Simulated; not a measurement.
**Electron–phonon scattering in LaNiC2 (Amm2)**

Aim: how strongly do electrons couple to phonons in LaNiC2 (Amm2), and what resistivity does that give?

Calculated with an electronic-structure code; DFT PBEsol, scalar-relativistic, plane waves, PAW.

**What experiment says.**

“Evidence for two-gap superconductivity in the non-centrosymmetric compound LaNiC2” (2012, arxiv:1208.1596) reports for LaNiC2, by specific heat (annealed arc-melted polycrystal): Sommerfeld coefficient γ (normal-state electronic specific heat coefficient, fit 3.5-20 K) 7.7 mJ/(mol K²).

Most raw output is cut from this account.

## Step 1: The starting structure

It takes space group Amm2 (No. 38, orthorhombic). Conventional cell: a = 3.997 Å, b = 4.539 Å, c = 6.119 Å, α = 90.00°, β = 90.00°, γ = 90.00°. Nearest to La lie 8 C at 2.80 to 2.83 Å and 6 Ni at 3.10 to 3.11 Å. Ni has 4 C at 1.97 to 2.02 Å and 6 La at 3.10 to 3.11 Å nearest. Nearest to C lie 1 C at 1.36 Å and 2 Ni at 1.97 to 2.02 Å and 4 La at 2.80 to 2.83 Å. Farther neighbours are not listed.

## Step 2: Relaxation

Lattice constant and positions set the bands and the force constants, so the cell is relaxed first.

Input file input.yaml:

```yaml
crystal:
  lattice:
    - [3.99680262, 0.0, 0.0]
    - [0.0, 2.26940313, 3.0597332]
    - [0.0, -2.26940313, 3.0597332]
  atoms:
    - { symbol: La, position: [0.0, 0.00053969, 0.00053969] }
    - { symbol: Ni, position: [0.5, 0.61157844, 0.61157844] }
    - { symbol: C, position: [0.5, 0.45107842, 0.15180245] }
    - { symbol: C, position: [0.5, 0.15180245, 0.45107842] }
kpoints:
  mp_grid: { grid: [8, 8, 8] }
hamiltonian:
  xc: pbesol
scf:
  occupations: { method: gaussian, width: 0.1 }
output:
  forces: true
  stress: true
  eigenvalues: true
relax:
  adjacent_minimum: "off"
  f_tol: 0.005
  max_steps: 80
  cell: { stress_tol: 0.05 }
```

Launch:

```bash
$ dft run input.yaml --threads 16 --pin off --max-ram 61440MiB --backend cuda --events-out ev --progress --plain --runs-dir out
```

Elapsed: 6.6 s, on 1 × NVIDIA GB200 with 16 threads of Arm Neoverse V2, shared host; peak memory 1.1 GiB; 23 s of CPU time.

This run has no spin polarisation, although Ni can carry a moment.

Step by step:

```
step  energy less that of the first step (eV)  largest force component (eV/Å)  pressure (GPa)  volume (Å³)
   1                                   0.0000                          0.2384           -3.68        55.51
   2                                   0.0220                          0.2543            4.51        52.23
   3                                  -0.0204                          0.1622           -0.70        54.22
   4                                  -0.0231                          0.0712            0.01        53.96
   5                                  -0.0233                          0.0613           -0.01        53.94
   6                                  -0.0236                          0.0068           -0.03        53.95
   7                                  -0.0236                          0.0031            0.01        53.95
  8*                                  -0.0217                          0.0035           -0.03        53.95
```

Relaxation steps marked * repeat the geometry before them on a plane-wave basis chosen anew for their cell, so energy and pressure can jump there. Relaxation step 2 was tried and not accepted.

Forces are held to the 4 operations that the run works with; a distortion that breaks them can't arise in this run.

```csv
"conventional cell, symmetrised",before,after,change
a (Å),3.997,3.951,-1.1 %
b (Å),4.539,4.526,-0.3 %
c (Å),6.119,6.033,-1.4 %
volume (Å³/atom),13.88,13.49,-2.8 %
```

This step gave:

```
pressure          : -0.03458 GPa
volume per atom   : 13.49 Å³/atom
metallic on mesh  : yes
gap on the k-mesh : 0 eV
```

The largest force is now 0.0035 eV/Å and the largest stress component 0.046 GPa.

## Step 3: Relaxing tightly for phonons

Phonons are second derivatives about the minimum, so the remaining forces must be small: the thresholds are tightened.

Input file input.yaml:

```yaml
crystal:
  lattice:
    - [3.9511337617, 0.0, 0.0]
    - [0.0, 2.2630331681, 3.0165674746]
    - [0.0, -2.2630331681, 3.0165674746]
  atoms:
    - { symbol: La, position: [0.0, 0.0010735654, 0.0010735654] }
    - { symbol: Ni, position: [0.5, 0.6116078388, 0.6116078388] }
    - { symbol: C, position: [0.5, 0.4519618398, 0.150355756] }
    - { symbol: C, position: [0.5, 0.150355756, 0.4519618398] }
kpoints:
  mp_grid: { grid: [8, 8, 8] }
hamiltonian:
  xc: pbesol
scf:
  occupations: { method: methfessel_paxton, width: 0.2 }
output:
  forces: true
  stress: true
  eigenvalues: true
relax:
  adjacent_minimum: "off"
  f_tol: 0.001
  max_steps: 60
  cell: { stress_tol: 0.01 }
```

Wall time 6.4 s (1 × NVIDIA GB200 with 16 threads); peak memory 1.2 GiB; 24 s of CPU time.

Little changed from the start: no atom moved by 0.005 Å and no cell edge by 0.1 %.

This step gave:

```
pressure        : 8.43e-4 GPa
volume per atom : 13.48 Å³/atom
```

The largest force is now 1.9e-4 eV/Å and the largest stress component 0.0089 GPa, small enough for phonons.

## Step 4: Coupling and resistivity: q 2×3×3, k 8×9×9, scattering 12×12×12

Phonons, couplings and the Boltzmann equation in one run.

Input file input.yaml:

```yaml
crystal:
  lattice:
    - [3.9499092668, 0.0, 0.0]
    - [0.0, 2.2636105367, 3.0156264844]
    - [0.0, -2.2636105367, 3.0156264844]
  atoms:
    - { symbol: La, position: [0.0, 0.0010607626, 0.0010607626] }
    - { symbol: Ni, position: [0.5, 0.6116286879, 0.6116286879] }
    - { symbol: C, position: [0.5, 0.4519587821, 0.1503507674] }
    - { symbol: C, position: [0.5, 0.1503507674, 0.4519587821] }
kpoints:
  mp_grid: { grid: [8, 9, 9] }
hamiltonian:
  xc: pbesol
scf:
  occupations: { method: methfessel_paxton, width: 0.2 }
output:
  eigenvalues: true
phonons:
  method: dfpt
  qmesh: [2, 3, 3]
  temperatures: { t_max: 1000, t_step: 50 }
  qpath:
    path:
      - [[0.0, 0.0, 0.0], [0.0, 0.5, 0.5]]
      - [[0.0, 0.0, 0.0], [0.5, 0.0, 0.0]]
    npoints: 6
  electrical_resistivity:
    mesh: [12, 12, 12]
    temperatures: [20.0, 50.0, 80.0, 100.0, 150.0, 200.0, 273.0, 300.0, 400.0, 500.0, 600.0, 800.0]
  superconductivity: { mesh: [12, 12, 12] }
```

Elapsed: 52 s, on 1 × NVIDIA GB200 with 16 threads; peak memory 3.3 GiB; 7.1 min of CPU time.

Numbers from this step:

```yaml
zero_point_energy: 0.2702 eV/cell
share_of_imaginary_modes_in_the_plain_interpolation_between_solved_wavevectors: 0
highest_frequency_solved_or_plainly_interpolated: 1355 cm⁻¹
debye_temperature_second_moment: 907 K
resistivity_at_300_k: 83.61 μΩ cm, mean of the axes
coupling_constant_lambda: 0.8378
density_of_states_at_the_fermi_level: 1.093 states/eV a spin and cell
log_mean_phonon_energy_omega_log: 25.05 meV
transport_coupling_constant_lambda_tr: 0.9139, 0.8154, 0.7753 (xx, yy, zz)
drude_plasma_energy: 3.624, 2.963, 2.871 eV (xx, yy, zz)
resistivity_times_mean_free_path: 11.94, 17.79, 20.22 × 10⁻¹⁶ Ω m² (xx, yy, zz)
second_moment_phonon_energy_omega: 40.11 meV
```

Resistivity, by row:

```
T (K)  ρ_xx (μΩ cm)     ρ_yy    ρ_zz  ρ by Ziman's lowest order, mean  ρ by relaxation times, mean  within 2 % of the coarser mesh
   20       0.08043  0.09675  0.1151                           0.2334                       0.1055                              no
   50         2.617     3.33   3.452                            4.021                        3.026                              no
   80         7.744    9.912   10.17                            10.78                        8.913                              no
  100         12.14    15.55    15.9                            16.49                        13.97                              no
  150         25.37    32.74   33.14                            33.24                         29.3                              no
  200         39.95    52.02   52.24                            51.41                        46.38                              no
  273         61.44    80.62   80.33                            78.15                        71.65                              no
  300         69.28    91.04    90.5                            87.94                        80.84                              no
  400         97.65    128.4   126.8                            123.5                        113.8                              no
  500         124.9    163.8     161                              158                        145.1                              no
  600         151.2    197.2   193.2                            191.5                        174.8                              no
  800         200.8    257.8     252                            255.9                        229.3                              no
```

By its own test the run is not converged in the mesh. λ = 0.838 and 83.6 μΩ cm at 300 K. The run's own test puts 13 % between its two finest meshes on the component of the resistivity at 300 K that moves most, so it is not converged.

[end of part 1 of 2]

[Logs are printed without paths, hosts, clocks, repeated set-up lines and the standing remarks that a program may print on its own settings, such as how far it seeks lower states.]

[Hosts, paths, dates, database ids (printed as entryN), source tags and the programs' standing remarks are cut or masked in the printed files.]
